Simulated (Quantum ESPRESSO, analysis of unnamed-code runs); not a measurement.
Records of electronic-structure calculations.

## Vibrations at B_Al in AlN (P6_3mc) from displaced atoms (Quantum ESPRESSO)

The cell holds 32 atoms: 15 Al, 1 B and 16 N. Cell: a = 6.265 Å, b = 6.265 Å, c = 10.048 Å, α = 90.0°, β = 90.0°, γ = 120.0°. It derives from AlN. Nearest the centre at fractional (0.167, 0.333, 0.500): B2 at 0.05 Å, N8 at 1.67 Å, N3 at 1.71 Å, N11 at 1.72 Å, N19 at 1.73 Å, Al5 at 3.00 Å, Al13 at 3.01 Å, Al21 at 3.01 Å.

```
method               : Quantum ESPRESSO plane-wave DFT, PBE, GBRV 1.5 PBE potentials; relaxation of all atoms of a defect supercell at fixed charge in a uniform background (and 2 further levels or steps)
program              : Quantum ESPRESSO 7.5 and analysis of the unnamed code runs 0.2.0
settings of one run  : cutoff 612.256 eV, 72 bands, valence N: 5.0, Al: 3.0, B: 3.0 e, potential kinds N: us, Al: us, B: us
cost                 : 31 runs, 4.3 min in all on 4 MPI ranks of Arm Neoverse V1, shared host (the runs of this entry)
notes                : The program’s warnings: negative rho. Limits: harmonic modes at zero temperature, one cell at the zone centre, and PBE’s own bond lengths, which move frequencies by a few per cent; hydrogen in a bridge or a short hydrogen bond is strongly anharmonic, and modes on the outer displaced atoms depend on the cut.
atoms displaced      : 5
highest modes        : 740, 711 (2 modes), 624, 580 (2 modes) cm⁻¹
highest mode lies on : B2, share 0.61
```

The highest mode lies at 740 cm⁻¹, with a share of 0.61 on B2. In the relaxed cell the nearest neighbours of B2 are N8 at 1.63 Å, N19 at 1.73 Å and N3 at 1.73 Å.

[Logs are printed without paths, hosts, clocks, repeated set-up lines and the standing remarks that a program may print on its own settings, such as how far it seeks lower states.]

[Hosts, paths, dates, database ids (printed as entryN), source tags and the programs' standing remarks are cut or masked in the printed files.]
